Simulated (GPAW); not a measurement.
# Cost against accuracy in the optics of KCl (Sylvite), part 2 of 2

How far do the settings move the optical read-outs of KCl (Sylvite)?

GPAW 26.7.0; DFT, LDA, plane-wave PAW (GPAW data sets), scalar-relativistic, RPA, optical limit.

So far, electronic dielectric constant ε∞, mean over x, y and z (by symmetry where fewer were run): step 4 (dielectric function, RPA) 2.27.

## (6) Fewer bands (continued)

The runs together. The Im ε by photon energy; read off at these points:

| photon energy (eV) | base run | fewer bands |
| --- | --- | --- |
| 0.00 | 0 | 0 |
| 0.50 | 0.00148 | 0.00150 |
| 1.00 | 0.00305 | 0.00308 |
| 1.50 | 0.00481 | 0.00485 |
| 2.00 | 0.00688 | 0.00694 |
| 2.50 | 0.00950 | 0.00957 |
| 3.00 | 0.0131 | 0.0132 |
| 3.50 | 0.0185 | 0.0186 |
| 4.00 | 0.0284 | 0.0286 |
| 4.50 | 0.0594 | 0.0596 |
| 5.00 | 0.441 | 0.444 |
| 5.50 | 0.735 | 0.741 |
| 6.00 | 0.905 | 0.914 |
| 6.50 | 0.859 | 0.855 |
| 7.00 | 1.62 | 1.59 |
| 7.50 | 2.50 | 2.46 |
| 7.73 | 2.95 | 2.92 |
| 8.00 | 2.26 | 2.26 |
| 8.50 | 1.55 | 1.55 |
| 9.00 | 0.938 | 0.914 |
| 9.50 | 1.01 | 0.917 |
| 10.00 | 2.09 | 1.85 |
| 10.50 | 2.47 | 2.30 |
| 10.66 | 2.62 | 2.49 |
| 11.00 | 2.27 | 2.31 |
| 11.50 | 1.51 | - |
| 12.00 | 0.862 | - |
| 12.50 | 0.793 | - |
| 13.00 | 0.740 | - |
| 13.50 | 0.714 | - |
| 14.00 | 0.482 | - |
| 14.50 | 0.212 | - |
| 15.00 | 0.221 | - |
| 15.50 | 0.383 | - |
| 16.00 | 0.687 | - |
| 16.50 | 0.792 | - |
| 17.00 | 1.29 | - |
| 17.28 | 1.40 | - |
| 17.50 | 1.23 | - |
| 18.00 | 0.772 | - |
| 18.50 | 0.684 | - |
| 19.00 | 0.702 | - |
| 19.50 | 0.752 | - |

ε∞ goes from 2.27 to 2.24 and the main peak hardly moves (7.714 to 7.721 eV), at about the same cost with the bands' step included (this step alone took 6 s, against 10 s).

## (7) ALDA kernel

ALDA on top of RPA lets exchange and correlation respond too.

This step: DFT, LDA, plane-wave PAW (GPAW data sets), scalar-relativistic, linear-response TDDFT with the ALDA kernel, optical limit (GPAW 26.7.0).

df.py

```python
from gpaw.response.df import DielectricFunction

df = DielectricFunction('full.gpw', frequencies={'type': 'nonlinear', 'domega0': 0.03, 'omega2': 8},
                        ecut=50,
                        eta=0.1,
                        nbands=39,
                        txt='df.txt')
for direction in ['x']:
    df.get_dielectric_function(xc='ALDA', direction=direction, filename=f'df_{direction}.csv')
```

Started as:

```
$ OMP_NUM_THREADS=1 python df.py
```

Numbers of over 12 decimals in the logs are rounded to 6 here.

What it wrote:

```text
Using integrator: PointIntegrator
NonLinearFrequencyDescriptor(from 0.000 to 64.253 eV, 496 points)
Nonperiodic BCs:  [False False False]
Using integrator: PointIntegrator
NonLinearFrequencyDescriptor(from 0.000 to 64.253 eV, 496 points)
Nonperiodic BCs:  [False False False]

Calculating chi0 body with:
    Ground state adapter containing:
    Number of spins: 1
    Number of kpoints: 1331
    Number of irreducible kpoints: 56
    Number of completely occupied states: 8
    Number of partially occupied states: 8

    Linear response parametrization:
    q_c: [0.0, 0.0, 0.0]
[...]
Calculating chi0 optical extensions with:
    Ground state adapter containing:
    Number of spins: 1
    Number of kpoints: 1331
    Number of irreducible kpoints: 56
    Number of completely occupied states: 8
    Number of partially occupied states: 8

    Linear response parametrization:
    Number of frequency points: 496
    Planewave cutoff: 50.0
    Number of bands: 39
    Number of planewaves: 59
    Broadening (eta): 0.1
Integrating chi0 head and wings.

Symmetries of q_c:
    Direct symmetries (Uq -> q): 48
    Indirect symmetries (TUq -> q): 0
In total 48 allowed symmetries.

56 groups of equivalent kpoints. 95.792637% reduction.

Integral kind: spectral function wings
```

Run time: 13 s. Hardware: 1 thread of Arm Neoverse V2, shared host; peak memory 0.55 GiB.

Numbers from this step:

```
electronic dielectric constant ε∞, mean over x, y and z (by symmetry where fewer were run) : 2.432
main peak of Im epsilon, first axis                                                        : 7.347 eV
centre of weight of the strongest loss peak in the window                                  : 12.11 eV
```

The Im ε has structure finer than the step of the table below, so its rows give means over 0.5 eV, whole bins alone (the curve runs from 0 to 19.9 eV). Peaks (eV: height): base run 7.73: 2.95, 10.66: 2.62, 17.28: 1.40; ALDA kernel 7.32: 3.31, 10.10: 3.07, 16.85: 1.61.

The runs together. The Im ε by photon energy; means over each step:

| photon energy (eV) | base run | ALDA kernel |
| --- | --- | --- |
| 0.5 | 0.00149 | 0.00181 |
| 1.0 | 0.00306 | 0.00372 |
| 1.5 | 0.00482 | 0.00588 |
| 2.0 | 0.00690 | 0.00846 |
| 2.5 | 0.00954 | 0.0118 |
| 3.0 | 0.0132 | 0.0163 |
| 3.5 | 0.0187 | 0.0235 |
| 4.0 | 0.0290 | 0.0371 |
| 4.5 | 0.0702 | 0.0918 |
| 5.0 | 0.333 | 0.445 |
| 5.5 | 0.593 | 0.812 |
| 6.0 | 0.760 | 1.09 |
| 6.5 | 1.08 | 1.61 |
| 7.0 | 1.68 | 2.40 |
| 7.5 | 2.56 | 3.12 |
| 8.0 | 2.28 | 2.01 |
| 8.5 | 1.63 | 1.42 |
| 9.0 | 0.959 | 0.939 |
| 9.5 | 1.09 | 1.42 |
| 10.0 | 2.00 | 2.71 |
| 10.5 | 2.45 | 2.82 |
| 11.0 | 2.27 | 2.27 |
| 11.5 | 1.62 | 1.33 |
| 12.0 | 0.932 | 0.752 |
| 12.5 | 0.826 | 0.729 |
| 13.0 | 0.773 | 0.730 |
| 13.5 | 0.727 | 0.682 |
| 14.0 | 0.468 | 0.461 |
| 14.5 | 0.216 | 0.224 |
| 15.0 | 0.227 | 0.306 |
| 15.5 | 0.387 | 0.608 |
| 16.0 | 0.697 | 1.06 |
| 16.5 | 0.825 | 1.27 |
| 17.0 | 1.23 | 1.43 |
| 17.5 | 1.21 | 0.960 |
| 18.0 | 0.782 | 0.686 |
| 18.5 | 0.709 | 0.709 |
| 19.0 | 0.702 | 0.747 |
| 19.5 | 0.767 | 0.891 |

ε∞ goes from 2.27 to 2.43, the main peak goes from 7.71 to 7.35 eV and the centre of weight of the strongest loss peak goes from 12.7 to 12.1 eV, at about the same cost with the bands' step included (this step alone took 13 s, against 10 s).

## (8) Cost and result

Times include the step that made the bands; memory is that of the last step alone.

Times are for 1 thread of Arm Neoverse V2, shared host. The series side by side:

| no. | run | electronic dielectric constant ε∞, mean over x, y and z (by symmetry where fewer were run) | main peak of Im epsilon, first axis (eV) | time | memory (GiB) |
| --- | --- | --- | --- | --- | --- |
| 1 | dielectric function, RPA | 2.272 | 7.714 | 1.8 min | 0.28 |
| 2 | long-range kernel, α = 0.2 with scissors of 0.5 eV | 2.244 | 8.203 | 1.8 min | 0.28 |
| 3 | fewer bands | 2.244 | 7.721 | 1.7 min | 0.27 |
| 4 | ALDA kernel | 2.432 | 7.347 | 1.8 min | 0.55 |

## (9) Summary of results

| Item | Value |
| --- | --- |
| electronic dielectric constant ε∞, mean over x, y and z (by symmetry where fewer were run) (RPA) | 2.27 |
| main peak of Im epsilon, first axis | 7.71 eV |
| centre of weight of the strongest loss peak in the window, first axis | 12.7 eV |

**Reading.** ε∞ moves most in “ALDA kernel” (+7 %), “fewer bands” (-1 %) and “long-range kernel, α = 0.2 with scissors of 0.5 eV” (-1 %). On the mesh the gap is 4.75 eV and the least direct gap 4.75 eV. Across the runs of step 8 the electronic dielectric constant ε∞, mean over x, y and z (by symmetry where fewer were run) runs from 2.24 (fewer bands) to 2.43 (ALDA kernel). In the base spectrum excitons and phonon-assisted transitions are missing; LDA gaps are as a rule too small, which pulls the onset down and ε∞ up. Long-range and bootstrap kernels model the attraction of electron and hole only roughly. The sum runs over mesh points, so small or evenly spaced maxima can still be ripples of the mesh.

[Machine, clock and banner lines and Python warnings are left out of the logs.]

[Logs are printed without paths, hosts, clocks, repeated set-up lines and the standing remarks that a program may print on its own settings, such as how far it seeks lower states.]

[Hosts, paths, dates, database ids (printed as entryN), source tags and the programs' standing remarks are cut or masked in the printed files.]
